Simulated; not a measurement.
# One crystal, many levels of theory: SrZrS3 (Pnma), part 2 of 2

Aim: the gap of SrZrS3 (Pnma) at several levels of theory on one structure, with the time that each takes.

Density functionals, hybrids and G0W0, plane waves, PAW. Known limits of the many-body steps: not at the basis limit; no spin-orbit coupling; coarse k mesh.

So far. Step 5 (PBE0 on the 2×4×2 mesh): The gap stands +1.61 eV against LDA. Step 6 (G0W0@LDA, 2×4×2 mesh, 1349 empty bands, screening to …): The gap on the mesh goes from 0.37 eV to 1.33 eV, a correction of +0.96 eV. Between the two edge states, bare exchange in place of the xc potential would open the gap by 6.86 eV, and correlation takes back 5.90 eV.

In doubt: masses and optical values from hybrid runs of this build are listed as unsure (steps 7, 8), which bears on the screening that GW takes from such a start.

### 7. G0W0@HSE06, 2×4×2 mesh, 627 empty bands, screening to 72 eV

One-shot GW remembers its start. Another functional's orbitals and levels show by how much. Bands and cutoff are not those of the step before, so part of the change comes from them.

This step: G0W0 on HSE06, plane waves, PAW.

File input.yaml:

```yaml
crystal:
  lattice:
    - [8.504, 0.0, 0.0]
    - [0.0, 3.82, 0.0]
    - [0.0, 0.0, 13.917]
  atoms:
    - { symbol: Sr, position: [0.0639569383, 0.25, 0.1809669861] }
    - { symbol: Sr, position: [0.9360430617, 0.75, 0.8190330139] }
    - { symbol: Sr, position: [0.5639569383, 0.25, 0.3190330139] }
    - { symbol: Sr, position: [0.4360430617, 0.75, 0.6809669861] }
    - { symbol: Zr, position: [0.6733195468, 0.75, 0.0554089213] }
    - { symbol: Zr, position: [0.1733195468, 0.75, 0.4445910787] }
    - { symbol: Zr, position: [0.8266804532, 0.25, 0.5554089213] }
    - { symbol: Zr, position: [0.3266804532, 0.25, 0.9445910787] }
    - { symbol: S, position: [0.6626736242, 0.75, 0.4842720432] }
    - { symbol: S, position: [0.2073510717, 0.25, 0.7845789962] }
    - { symbol: S, position: [0.4866046753, 0.25, 0.1053468256] }
    - { symbol: S, position: [0.9866046753, 0.25, 0.3946531744] }
    - { symbol: S, position: [0.3373263758, 0.25, 0.5157279568] }
    - { symbol: S, position: [0.0133953247, 0.75, 0.6053468256] }
    - { symbol: S, position: [0.1626736242, 0.75, 0.0157279568] }
    - { symbol: S, position: [0.7073510717, 0.25, 0.7154210038] }
    - { symbol: S, position: [0.2926489283, 0.75, 0.2845789962] }
    - { symbol: S, position: [0.7926489283, 0.75, 0.2154210038] }
    - { symbol: S, position: [0.8373263758, 0.25, 0.9842720432] }
    - { symbol: S, position: [0.5133953247, 0.75, 0.8946531744] }
kpoints:
  mp_grid: { grid: [2, 4, 2] }
hamiltonian:
  xc: hse06
scf:
  occupations: { method: fixed }
gw:
  n_empty_bands: 627
  ecut_chi: 72
  qp_bands: [v2, c2]
  qp_kpoints: band_edges
  screening: { model: contour_deformation }
```

Launch:

```
$ dft run input.yaml --threads 32 --pin off --max-ram 129024MiB --backend cuda --events-out ev --progress --plain --runs-dir out --devices 1 --max-vram 157GiB  # rebuilt from the run's record
```

Numbers of over 12 decimals in the logs are rounded to 6 here.

Log:

```text
GPUs: using 1 of 1 available (devices: 1).
[...]
Crystal: 20 atoms, lattice volume = 452.098 Å³
Basis set: ecut = 420 eV, 8843 PW (Γ)
Bands: 100, of which v1, the nominal top of the filled ones, is band 80 counted from 1 (79 counted from 0)
Symmetry: 8 space group operations
[...]
k-points: 12 of 16
[...]
1    81      9.0813    -8.5114    -3.9871   -12.8676  0.7967     9.4520     9.4504  root
     1    82      9.0813    -8.5114    -3.9871   -12.8676  0.7967     9.4520     9.4504  root
[...]
11    79      6.3556   -17.7802     2.2550   -15.5516  0.7734     6.3819     6.3820  root
    11    80      6.3556   -17.7802     2.2550   -15.5516  0.7734     6.3819     6.3820  root
    11    81     10.1370    -9.5451    -4.1809   -14.1567  0.7870    10.5702    10.5677  root
    11    82     10.1370    -9.5451    -4.1809   -14.1567  0.7870    10.5702    10.5677  root
[key lines of the parts left out:]
Fermi energy:    7.642070 eV
```

Wall time 73 s (1 × NVIDIA GB200 with 32 threads of Arm Neoverse V2, shared host); peak memory 4.6 GiB.

Numbers from this step:

```
bands summed                                 : 707
RPA ε∞ on this mesh (eigenvalues)            : 5.255, 5.337, 6.695
plane waves in the screening matrix          : 641
G0W0 gap on the mesh                         : 1.570 eV
k of the valence top                         : 0, 0, 0
k of the conduction bottom                   : 0, 0, 0
starting gap on the mesh                     : 1.300 eV
least direct G0W0 gap on the computed points : 1.570 eV
```

Against the run with 2×4×2 mesh, 1349 empty bands, screening to 120 eV on LDA, the gap moves by +0.24 eV, while the start moved by +0.93 eV.

### 8. G0W0@PBE0, 2×4×2 mesh, 627 empty bands, screening to 72 eV

This step: G0W0 on PBE0, plane waves, PAW.

input.yaml, as its differences from that of step 7:

```diff
@@ -29,3 +29,3 @@
 hamiltonian:
-  xc: hse06
+  xc: pbe0
 scf:
```

Log:

```text
GPUs: using 1 of 1 available (devices: 1).
[...]
Crystal: 20 atoms, lattice volume = 452.098 Å³
Basis set: ecut = 420 eV, 8843 PW (Γ)
Bands: 100, of which v1, the nominal top of the filled ones, is band 80 counted from 1 (79 counted from 0)
Symmetry: 8 space group operations
[...]
k-points: 12 of 16
[...]
1    81      9.4219    -8.4658    -3.8837   -12.4761  0.8114     9.5487     9.5485  root
     1    82      9.4219    -8.4658    -3.8837   -12.4761  0.8114     9.5487     9.5485  root
[...]
11    79      5.9836   -17.7997     2.1493   -15.9370  0.7906     6.2692     6.2701  root
    11    80      5.9836   -17.7997     2.1493   -15.9370  0.7906     6.2692     6.2701  root
    11    81     10.4892    -9.5061    -4.0625   -13.7583  0.8026    10.6792    10.6788  root
    11    82     10.4892    -9.5061    -4.0625   -13.7583  0.8026    10.6792    10.6788  root
[key lines of the parts left out:]
Fermi energy:    7.292526 eV
```

Wall time 73 s (1 × NVIDIA GB200 with 32 threads); peak memory 4.7 GiB.

Numbers from this step:

* bands summed: 707
* RPA ε∞ on this mesh (eigenvalues): 4.810, 4.851, 5.890
* plane waves in the screening matrix: 641
* G0W0 gap on the mesh: 1.756 eV
* k of the valence top: 0, 0, 0
* k of the conduction bottom: 0, 0, 0
* starting gap on the mesh: 1.987 eV
* least direct G0W0 gap on the computed points: 1.756 eV

Against the run with 2×4×2 mesh, 627 empty bands, screening to 72 eV on HSE06, the gap moves by +0.19 eV, while the start moved by +0.69 eV.

### 9. Gap and cost by level

Times are wall times on 1 × NVIDIA GB200 with 32 threads of Arm Neoverse V2, shared host, good to a factor of about two. G0W0 rows are gaps on the mesh, lowered by the amount that the mesh misses the start's edges, a rough step that assumes the same correction there, and left as they are where G0W0 moved an edge. Each GW time includes its own self-consistent start, and the row with a band path holds that path's cost.

| level | mesh | empty bands, cutoff | gap (eV) | least direct gap (eV) | time |
| --- | --- | --- | --- | --- | --- |
| LDA | 4×6×2 | - | 0.38 | 0.38 | 3.3 s |
| LDA+SOC | 4×6×2 | - | 0.38 | 0.38 | 3.2 s |
| HSE06 | 2×4×2 | - | 1.30 | 1.30 | 14 s |
| PBE0 | 2×4×2 | - | 1.99 | 1.99 | 13 s |
| G0W0@LDA | 2×4×2 | 1349, 120 eV | 1.33 | - | 51 s |
| G0W0@HSE06 | 2×4×2 | 627, 72 eV | 1.57 | - | 73 s |
| G0W0@PBE0 | 2×4×2 | 627, 72 eV | 1.76 | - | 73 s |

### 10. Summary of results

```yaml
lda: 0.38 eV
lda_soc: 0.38 eV
hse06: 1.30 eV
pbe0: 1.99 eV
g0w0_lda: 1.33 eV (1429 bands)
g0w0_hse06: 1.57 eV (707 bands)
g0w0_pbe0: 1.76 eV (707 bands)
how_g0w0_is_read: gap on the mesh, lowered by the amount that the mesh misses the start's edges, a rough step that assumes the same correction there
known_limits: not at the basis limit; no spin-orbit coupling; coarse k mesh
```

The lowest rung within 0.25 eV of G0W0@LDA is HSE06 (1.30 eV), though that yardstick moves with the start of G0W0. Of the functionals, HSE06 lies nearest G0W0@LDA (−0.03 eV), at 0.27 times its time. The G0W0 values span 0.42 eV over their starting points, which themselves span 1.61 eV; the highest and lowest are at different counts of bands, so the spread is not like for like. PBE0 lies 0.69 eV above HSE06, from the long-range exchange that HSE06 screens away. Spin-orbit coupling changes the LDA gap by −0.004 eV; only rows marked SOC hold it. The G0W0 rows differ in bands and cutoff, so their differences hold a basis part of either sign. Bands and cutoff are finite, so the gap is not at the basis limit. The miss can reach some tenths of an eV and take either sign; the mesh is an error of its own. The 2×4×2 mesh is coarse for this cell (its supercell is 15 Å along the shortest edge). The RPA ε∞ on it, from the LDA start, is 7.16, 7.45 and 10.56; such meshes misread the long-range screening, most where the gap is narrow. The program warns that the mesh is coarse for exact exchange, which bears on the hybrid start's gap.

[Paths, hosts, dates, memory and timing lines, banners, echoed tables and standing remarks are left out of the program output.]

[Logs are printed without paths, hosts, clocks, repeated set-up lines and the standing remarks that a program may print on its own settings, such as how far it seeks lower states.]

[Runs of the session that timed out or met a known fault of the program may be left out.]

[Cells called generated may have been cut or substituted from an entry of the Crystallography Open Database or the Materials Project.]

[Hosts, paths, dates, database ids (printed as entryN), source tags and the programs' standing remarks are cut or masked in the printed files.]
